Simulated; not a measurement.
# Cd_i (6-fold void) in CdS (P6_3mc), charge −1, part 2 of 2

Aim: the structure, spin and electronic states of Cd_i (6-fold void) in CdS (P6_3mc) with charge −1. The model is a cell of 72 host atoms with 1 Cd put in.

Plane-wave PAW DFT, r2SCAN; relaxation and single points of a defect supercell at fixed charge in a uniform background.

So far: Set-up; Relaxing the atoms, r2SCAN.

## (3) Single point on the relaxed structure

Level of this step: plane-wave PAW DFT, r2SCAN; single point of a charged defect supercell on the structure relaxed with r2SCAN; PAW set soft_1.

Defect states can disperse in a cell of this size, so the energy is taken again at a 2×2×2 shifted mesh, on the relaxed structure. This run also reports how far each state near the gap is spread, and the spin density at the nuclei.

The sampling is now a 2×2×2 shifted mesh.

File qm1_M1.point/input.yaml:

```yaml
crystal:
  checkpoint: "../qm1_M1.relax.run"
  host: checkpoint
total_charge: -1
basis:
  ecutwfc: 500
  xc_grid: 2
hamiltonian:
  xc: r2scan
  pseudopotentials: { kind: paw, paw: { folder: soft_1 } }
kpoints:
  mp_grid: { grid: [2, 2, 2], shift: [0.5, 0.5, 0.5] }
magnetization:
  spin_polarized: true
  initial_magnetization: 1
  spin_locking: { lock_magnetization: hard }
scf:
  occupations: { method: fermi_dirac, width: 0.01 }
  max_iter: 60
output:
  forces: true
  eigenvalues: true
  charged_corrections:
    epsilon: [6.29, 6.29, 6.38]
    static_epsilon: [9.82, 9.82, 10.49]
    defect_position: [0.278919, 0.721081, 0.09425]
  eigenstates: { localisation: true }
  populations: true
  efg: {}
checkpoint:
  read: "../qm1_M1.relax.run"
  write: "../qm1_M1.point.run"
  compress: false
  write_wavefunctions: false
  write_every: 100000
```

Command:

```
> dft run input.yaml --threads 32 --pin off --max-ram 56524MiB --backend cuda --events-out ev --progress --plain --runs-dir out --max-vram 78GiB
```

Numbers of over 12 decimals in the logs are rounded to 6 here.

What it wrote:

```text
[...]
crystal.checkpoint: the structure is that of <dir>, a `relax` run, at its step 10: its result, under r2scan at a charge of -1 e; 73 atoms read, 0 with a starting moment; crystal.structure_sha256 for this input is
Cd: output.efg is read without spin–orbit coupling, which moves field gradients at and beside such atoms by some per cent and up to a factor of two; PAW files take it under magnetization.noncollinear and magnetization.spin_orbit
[...]
Crystal: 73 atoms, lattice volume = 1829.073 Å³
Basis set: ecut = 500 eV, 46549 PW (Γ), exchange–correlation on 192×192×200 points (8 copies of the dense FFT grid, shifted against one another)
Bands: 575, of which v1, the nominal top of the filled ones, is band 479 counted from 1 (478 counted from 0)
Symmetry: 1 space group operations
[...]
k-points: 4 of 8 (time reversal used)
[...]
Stability of the state it starts from, as read at its close in the collinear treatment: not read, because the mixer in use, unlike msr1, does not test its closes by its own steps (another_mixer); its run was given moments
Starting moments: Σ|m| = 1 μB on 73 of 73 sites; this step starts from the density that it was given
[...]
SCF iter   1: F=—  HF=-338581.064355 eV  |F-HF|=—  |Δ(HF+E_count)|=         —  Δρ=3.85e-4 (↑3.34e-4 ↓3.85e-4)  dr2=1.42e-2  dr2_τ=8.19e-5  dr2_m=4.93e-4  M=1.000 μB ∫|m|=1.036 μB  β_m=1.20  ethr=1.87e-6  ⟨swp⟩=8.5  Hψ=34937  notcnv=0
[...]
SCF 1 converged in 11 iterations: F = -338581.069662 eV  dr2 = 1.35e-8
[...]
SCF converged after 11 iterations
[...]
--- Löwdin populations: 73 sites ---
  site symbol       q [e]    m [muB]
     0     Cd     18.7195     0.0180
     1     Cd     18.7175     0.0129
  [... 6 atoms left out ...]
     8     Cd     18.7390     0.0151
     9     Cd     18.7653     0.0110
  [... 1 atom left out ...]
    11      S      7.1358     0.0123
  [... 4 atoms left out ...]
    16     Cd     18.7351     0.0118
  [... 5 atoms left out ...]
    22      S      7.1252     0.0141
  [... 10 atoms left out ...]
    33     Cd     18.7581     0.0060
  [... 6 atoms left out ...]
    40     Cd     18.7401     0.0155
    41     Cd     18.7638     0.0107
  [... 1 atom left out ...]
    43      S      7.1341     0.0123
  [... 28 atoms left out ...]
    72     Cd     19.5282     0.0593
  spilling = 0.007224 (of n_electrons = 957.000000)
```

Elapsed: 20 s, on 1 × NVIDIA GB200 with 32 threads of Arm Neoverse V2, shared host; peak memory 5.9 GiB; 4.4 min of CPU time.

Under r2SCAN at a 2×2×2 shifted mesh the largest force component on this structure is 0.10 eV/Å.

States next to the filling edge at the first k-point, on the run's own zero (eigenstates.tsv). The participation number counts the atoms that a state is spread over, of 73; bands count from 0.

```
spin  band  energy (eV)  occupation  participation  largest share on  share
down   472        6.106        1.00           46.6               S71   0.04
down   473        6.126        1.00           45.8               S24   0.04
down   474        6.137        1.00           49.5               S40   0.04
down   475        6.280        1.00           51.2               S55   0.03
down   476        6.320        1.00           50.4               S24   0.03
down   477        8.196        1.00            8.8              Cd73   0.29
down   478        9.296        0.00           69.5              Cd73   0.03
down   479        9.744        0.00           57.4              Cd33   0.04
down   480        9.824        0.00           50.7               Cd9   0.05
down   481       10.030        0.00           36.7              Cd73   0.07
down   482       10.110        0.00           43.4              Cd10   0.08
  up   473        6.116        1.00           46.1               S24   0.04
  up   474        6.127        1.00           49.5               S40   0.04
  up   475        6.270        1.00           51.2               S55   0.03
  up   476        6.310        1.00           50.4               S24   0.03
  up   477        8.149        1.00            8.7              Cd73   0.29
  up   478        9.264        1.00           69.6              Cd73   0.02
  up   479        9.719        0.00           58.0              Cd33   0.04
  up   480        9.798        0.00           51.0               Cd9   0.05
  up   481       10.005        0.00           37.3              Cd41   0.07
  up   482       10.085        0.00           42.5              Cd10   0.08
  up   483       10.177        0.00           57.8              Cd73   0.04
```

Löwdin populations of the atoms near the centre, and their excess over far atoms of the same element, which can also hold differences between inequivalent host sites (the log counts sites from 0):

```
atom  distance from the centre (Å)  electrons  excess
Cd73                          1.17     19.528   0.809
Cd10                          2.50     18.765   0.046
Cd42                          2.50     18.764   0.044
Cd17                          2.52     18.735   0.016
 S44                          2.59      7.134   0.010
 S23                          2.59      7.125   0.001
 S12                          2.59      7.136   0.012
Cd41                          3.83     18.740   0.021
```

The atoms' spheres hold 0.49 of the 1 μB, none over 0.03 μB.

Isotropic hyperfine couplings from the contact spin densities (Fermi contact term with core polarisation, no dipolar part), the largest:

```
atom  isotope  distance from the centre (Å)  contact spin density (e/Å³)  A (MHz)
Cd73    111Cd                          1.17                         6.99   -986.6
Cd50    111Cd                          6.37                         1.83   -258.5
Cd49    111Cd                          6.99                         1.78   -250.9
Cd53    111Cd                          8.14                         1.78   -250.5
Cd54    111Cd                          8.36                         1.77   -250.4
Cd61    111Cd                          6.36                         1.70   -239.5
Cd29    111Cd                          6.37                         1.67   -235.8
Cd58    111Cd                          5.68                         1.63   -230.0
Cd26    111Cd                          5.68                         1.62   -227.9
 Cd6    111Cd                          7.76                         1.61   -227.8
```

From the caveats of place-levels on the r2SCAN run of this state at a 2×2×2 shifted mesh, each cut to its opening words:

- charge −1 (1 μB): it parts from the run at its places by a charge that spreads by about 4.7 Å along one vector (1.9 Å or more is wide), by its potential at epsilon [6.29, 6.29, [...]
- charge −1 (1 μB): a band-filling correction moves a carrier to the host's band edge, which changes its energy by -1.034 eV
- charge −1 (1 μB): its displacements don't fall off away from the defect: farther atoms stand 0.047 Å off the host's places
- charge −1 (1 μB): its moments are held at its close (magnetization.spin_locking), by a field of 0.155 eV a Bohr magneton, and its energy and levels are of the state that this [...]
- charge −1 (1 μB): flagged: stability check not made

## (4) What came out

```yaml
charge: −1
total_moment: 1.00 μB, locked in the input
energy_gained_in_the_first_finished_relaxation_of_this_state_as_set_up: 3.61 eV, from the start as set up
largest_displacement_from_the_places_given_at_the_start: 1.16 Å
neighbours_of_cd73: S 2.83, S 2.83, S 2.83, Cd 2.84, Cd 2.84, Cd 2.85 Å
states_at_the_filling_edge: highest filled above lowest empty
```

What this shows: At charge −1 the cell relaxes by 3.61 eV from its start (a figure that depends in part on that start) in its first finished relaxation; after the last one (r2SCAN) atoms stand up to 1.16 Å from the places given at the start. place-levels (r2SCAN) holds charge −1 at 1 μB, and puts (0/−1) at 1.65 eV (with band filling) (no change of the lowest state) above the valence top, with a gap of 1.63 eV. The energy fell by 3.605 eV from the randomly displaced start; against the sites as typed, Cd73 ends farthest off, by 1.16 Å. Cd73 ends 1.17 Å from where it was put, so the defect's name tells the start alone. Against a neutral run at the same places, place-levels reads the difference in charge as wide (4.68 Å where it is widest against the cell, wide from 1.87 Å); the carrier so read can be that of either run. Under r2SCAN at a 2×2×2 shifted mesh, the highest filled level lies above the lowest empty one, over k-points or spin channels, under a smearing of 0.01 eV. Under r2SCAN at a 2×2×2 shifted mesh, the place-levels run that reads this state adds a band-filling term of -1.03 eV, which it does where it finds carriers beyond a band edge of the host. Under r2SCAN the spin or a carrier reads as spread out; as far as it is, those hyperfine couplings shrink as the cell grows and aren't those of a centre alone. What this leaves open: r2SCAN makes the gap too small and tends to spread out bound carriers; spin–orbit coupling, which can matter with heavy atoms, is left out.

[Logs are printed without paths, hosts, clocks, repeated set-up lines and the standing remarks that a program may print on its own settings, such as how far it seeks lower states.]

[Hosts, paths, dates, database ids (printed as entryN), source tags and the programs' standing remarks are cut or masked in the printed files.]

[A defect's name tells the site on which it was built; relaxed atoms can leave that site.]

[For some hosts the program warned that the k-mesh of the response run may be too coarse for force constants and the static dielectric constant; such warnings are not shown here.]
